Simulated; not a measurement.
# SrHfO3 (Pm-3m): following an unstable mode, part 3 of 3

Wanted: the energy along a soft mode of SrHfO3 (Pm-3m) and the structure at the end.

DFT PBEsol, scalar-relativistic, plane waves, PAW; PAW set soft_1.

So far. Step 4 (The mode frozen in, largest atomic shift 0.45 Å): The run ends at a pressure of -3.39 GPa, with forces up to 0.36 eV/Å. Step 5 (Energy along the mode, all amplitudes (two of the runs …): The lowest of the steps tried is at 0.45 Å, 35.2 meV/atom below the parent; the bottom of the well need not coincide with a step.

## 6. Relaxation from the frozen mode (continued)

ELF in the bc plane of the conventional cell at fractional x = 0.500, with atoms of Sr and Hf and O within 0.2 Å of it. It is the smooth field of the valence electrons, not physical close to the nuclei.

Values, 9 rows by 16 columns, each cell a mean:
```
0.03 0.10 0.67 0.67 0.56 0.78 0.25 0.03 0.03 0.12 0.70 0.74 0.66 0.80 0.28 0.02
0.08 0.06 0.17 0.55 0.62 0.30 0.06 0.08 0.07 0.04 0.13 0.33 0.36 0.20 0.05 0.06
0.12 0.08 0.05 0.05 0.05 0.05 0.07 0.11 0.11 0.07 0.37 0.66 0.68 0.51 0.12 0.09
0.70 0.38 0.14 0.45 0.51 0.23 0.23 0.64 0.71 0.38 0.51 0.70 0.59 0.70 0.28 0.65
0.85 0.61 0.40 0.75 0.71 0.59 0.42 0.83 0.85 0.62 0.34 0.75 0.76 0.52 0.42 0.83
0.55 0.27 0.52 0.73 0.65 0.71 0.22 0.49 0.55 0.26 0.09 0.30 0.35 0.14 0.15 0.48
0.07 0.06 0.26 0.49 0.51 0.36 0.09 0.06 0.09 0.08 0.05 0.07 0.09 0.05 0.07 0.09
0.06 0.04 0.25 0.50 0.53 0.36 0.07 0.05 0.07 0.06 0.29 0.71 0.77 0.46 0.08 0.07
0.02 0.15 0.76 0.65 0.51 0.82 0.35 0.02 0.02 0.13 0.74 0.57 0.41 0.80 0.32 0.02
```
Columns run along b (8.1 Å), rows up along c (5.8 Å), edges of the conventional cell, whose origin can differ from the input's. Atoms in or near the plane, at fractional coordinates: Sr at (0.75, 0.01), Sr at (0.25, 0.99), Hf at (0.50, 0.50), Hf at (0.00, 0.50), O at (0.25, 0.42), O at (0.75, 0.58).

Electrostatic potential energy in the bc plane of the conventional cell at fractional x = 0.500, with atoms of Sr and Hf and O within 0.2 Å of it. With pseudopotentials it is smooth inside the atoms' cores, unlike the true potential.

Ten even steps from '_' (-99 eV) to '@' (15 eV), each cell a mean:
```
@@@@@@##::____::%%@@@@@@@@@@@@**..__..**@@@@@@
@@@@@@%%**----**%%@@@@@@@@@@@@%%**==**%%@@@@@@
@@@@@@@@%%%%%%%%@@@@@@@@@@@@@@@@@@%%@@@@@@@@@@
@@@@@@@@@@@@@@@@@@@@@@@@@@@@@@@@@@@@@@@@@@@@@@
@@@@@@@@@@@@@@@@@@@@@@@@@@@@@@@@@@%%@@@@@@@@@@
##%%@@@@@@@@@@@@@@@@%%####%%@@@@##**##@@@@%%##
##**%%@@@@@@@@@@@@%%**##**##%%%%**++**%%%%##**
%%####@@@@####@@@@####%%##**%%%%##**##%%%%**##
##**##@@##****##@@##**####**%%@@@@@@@@@@%%**##
**##%%@@##++++##@@%%##**####@@@@@@@@@@@@@@####
%%%%@@@@@@####@@@@@@%%%%%%@@@@@@@@@@@@@@@@@@%%
@@@@@@@@@@@@@@@@@@@@@@@@@@@@@@@@@@@@@@@@@@@@@@
@@@@@@@@@@@@@@@@@@@@@@@@@@@@@@@@@@@@@@@@@@@@@@
@@@@@@@@%%####%%@@@@@@@@@@@@@@%%##**##%%@@@@@@
@@@@@@%%++::::**%%@@@@@@@@@@@@**::__::##@@@@@@
@@@@@@##::____::##@@@@@@@@@@%%++______++%%@@@@
```
Columns run along b (8.1 Å; values clipped at the 3rd and 97th percentile), rows up along c (5.8 Å), edges of the conventional cell, whose origin can differ from the input's. Atoms in or near the plane, at fractional coordinates: Sr at (0.75, 0.01), Sr at (0.25, 0.99), Hf at (0.50, 0.50), Hf at (0.00, 0.50), O at (0.25, 0.42), O at (0.75, 0.58).

The distorted start has space group Imma; the relaxation ends in Imma.

## 7. The new phase in its own primitive cell

The relaxed structure is symmetrised, reduced to its primitive cell and relaxed tightly, as its phonons need.

File input.yaml:

```yaml
crystal:
  lattice:
    - [-2.8842507128, 4.0498658014, 2.8930428096]
    - [2.8842507128, -4.0498658014, 2.8930428096]
    - [2.8842507128, 4.0498658014, -2.8930428096]
  atoms:
    - { symbol: Sr, position: [0.760348221, 0.510348221, 0.25] }
    - { symbol: Sr, position: [0.239651779, 0.489651779, 0.75] }
    - { symbol: Hf, position: [0.0, 0.0, 0.0] }
    - { symbol: Hf, position: [0.5, 0.0, 0.5] }
    - { symbol: O, position: [0.7942994055, 0.0, 0.2942994055] }
    - { symbol: O, position: [0.2057005945, 0.0, 0.7057005945] }
    - { symbol: O, position: [0.2057005945, 0.5, 0.2057005945] }
    - { symbol: O, position: [0.7942994055, 0.5, 0.7942994055] }
    - { symbol: O, position: [0.669140003, 0.919140003, 0.75] }
    - { symbol: O, position: [0.330859997, 0.080859997, 0.25] }
kpoints:
  mp_grid: { grid: [6, 6, 6] }
hamiltonian:
  xc: pbesol
  pseudopotentials: { kind: paw, paw: { folder: soft_1 }, xc_functional: pbe }
scf:
  occupations: { method: fixed }
output:
  forces: true
  stress: true
  eigenvalues: true
relax:
  adjacent_minimum: "off"
  f_tol: 0.001
  max_steps: 60
  cell: { stress_tol: 0.01 }
```

The run is started by

```bash
> dft run input.yaml --threads 4 --pin off --max-ram 10240MiB --backend cpu --events-out ev --progress --plain --runs-dir out
```

Numbers of over 12 decimals in the logs are rounded to 6 here.

The program printed:

```text
[...]
Crystal: 10 atoms, lattice volume = 135.173 Å³
Basis set: ecut = 420 eV, 2669 PW (Γ), exchange–correlation on 80×80×80 points (8 copies of the dense FFT grid, shifted against one another)
Bands: 65, of which v1, the nominal top of the filled ones, is band 54 counted from 1 (53 counted from 0)
Symmetry: 8 space group operations
[...]
k-points: 46 of 216
[...]
- { symbol: Hf, position: [0.0, 0.0, 0.0] }
    - { symbol: Hf, position: [0.500000, 0.0, 0.500000] }
    - { symbol: O, position: [0.794299, 0.0, 0.294299] }
    - { symbol: O, position: [0.205701, 0.0, 0.705701] }
    - { symbol: O, position: [0.205701, 0.500000, 0.205701] }
    - { symbol: O, position: [0.794299, 0.500000, 0.794299] }
    - { symbol: O, position: [0.669140003, 0.919140, 0.750000] }
    - { symbol: O, position: [0.330859997, 0.080860, 0.250000] }
[key lines of the parts left out:]
SCF converged after 8 iterations
Free energy (F): -41565.986012 eV
Fermi energy:    10.329221 eV
P = ⅓ Tr σ = 0.0001 GPa (0.001 kbar)
```

The job ended after 18 s (4 threads of Arm Neoverse V1, shared host; peak memory 0.7 GiB).

Little changed from the start: no atom moved by 0.005 Å and no cell edge by 0.1 %.

This step gave:

```
pressure           : 1.35e-4 GPa
direct gap on mesh : 4.002 eV
```

The largest force component left is 0.10 meV/Å and the pressure is 0.000 GPa, within the tolerances set. The cell now holds 13.52 Å³/atom.

## 8. Outcome

```yaml
unstable_mode_of_the_parent: q = (-0.5, -0.5, -0.5), 176i cm⁻¹
depth_at_the_lowest_point_sampled: 35.2 meV/atom
largest_atomic_shift_at_that_point: 0.45 Å
space_group_reached_within_0p01_a: Imma
energy_gained_over_the_parent_first_relaxation_on_the_mesh_of_the_frozen_mode: 42.5 meV/atom
volume_per_atom_phase_reached: 13.5 Å³
gap_on_the_k_mesh_phase_reached: 4.00 eV
```

**Reading.** Along this mode the structure falls into Imma, 42.5 meV/atom below the parent. At the parent's cell the well is 35.17 meV/atom deep on the steps tried, with its lowest point at a shift of 0.45 Å. Relaxing atoms and cell changes the gain by +7.31 meV/atom against the lowest step (energies at zero smearing). The modes of the phase reached were not computed on this path. Of the 4 patterns followed to their end from this parent, this one reaches the lowest energy. Each path keeps the symmetry of its pattern, so a lower phase may lie along a pattern not tried. Spin-orbit coupling is left out, which can matter for the heavy elements here. The PAW files were made for PBE and serve the other functionals too.

[Logs are printed without paths, hosts, clocks, repeated set-up lines and the standing remarks that a program may print on its own settings, such as how far it seeks lower states.]

[Hosts, paths, dates, database ids (printed as entryN), source tags and the programs' standing remarks are cut or masked in the printed files.]
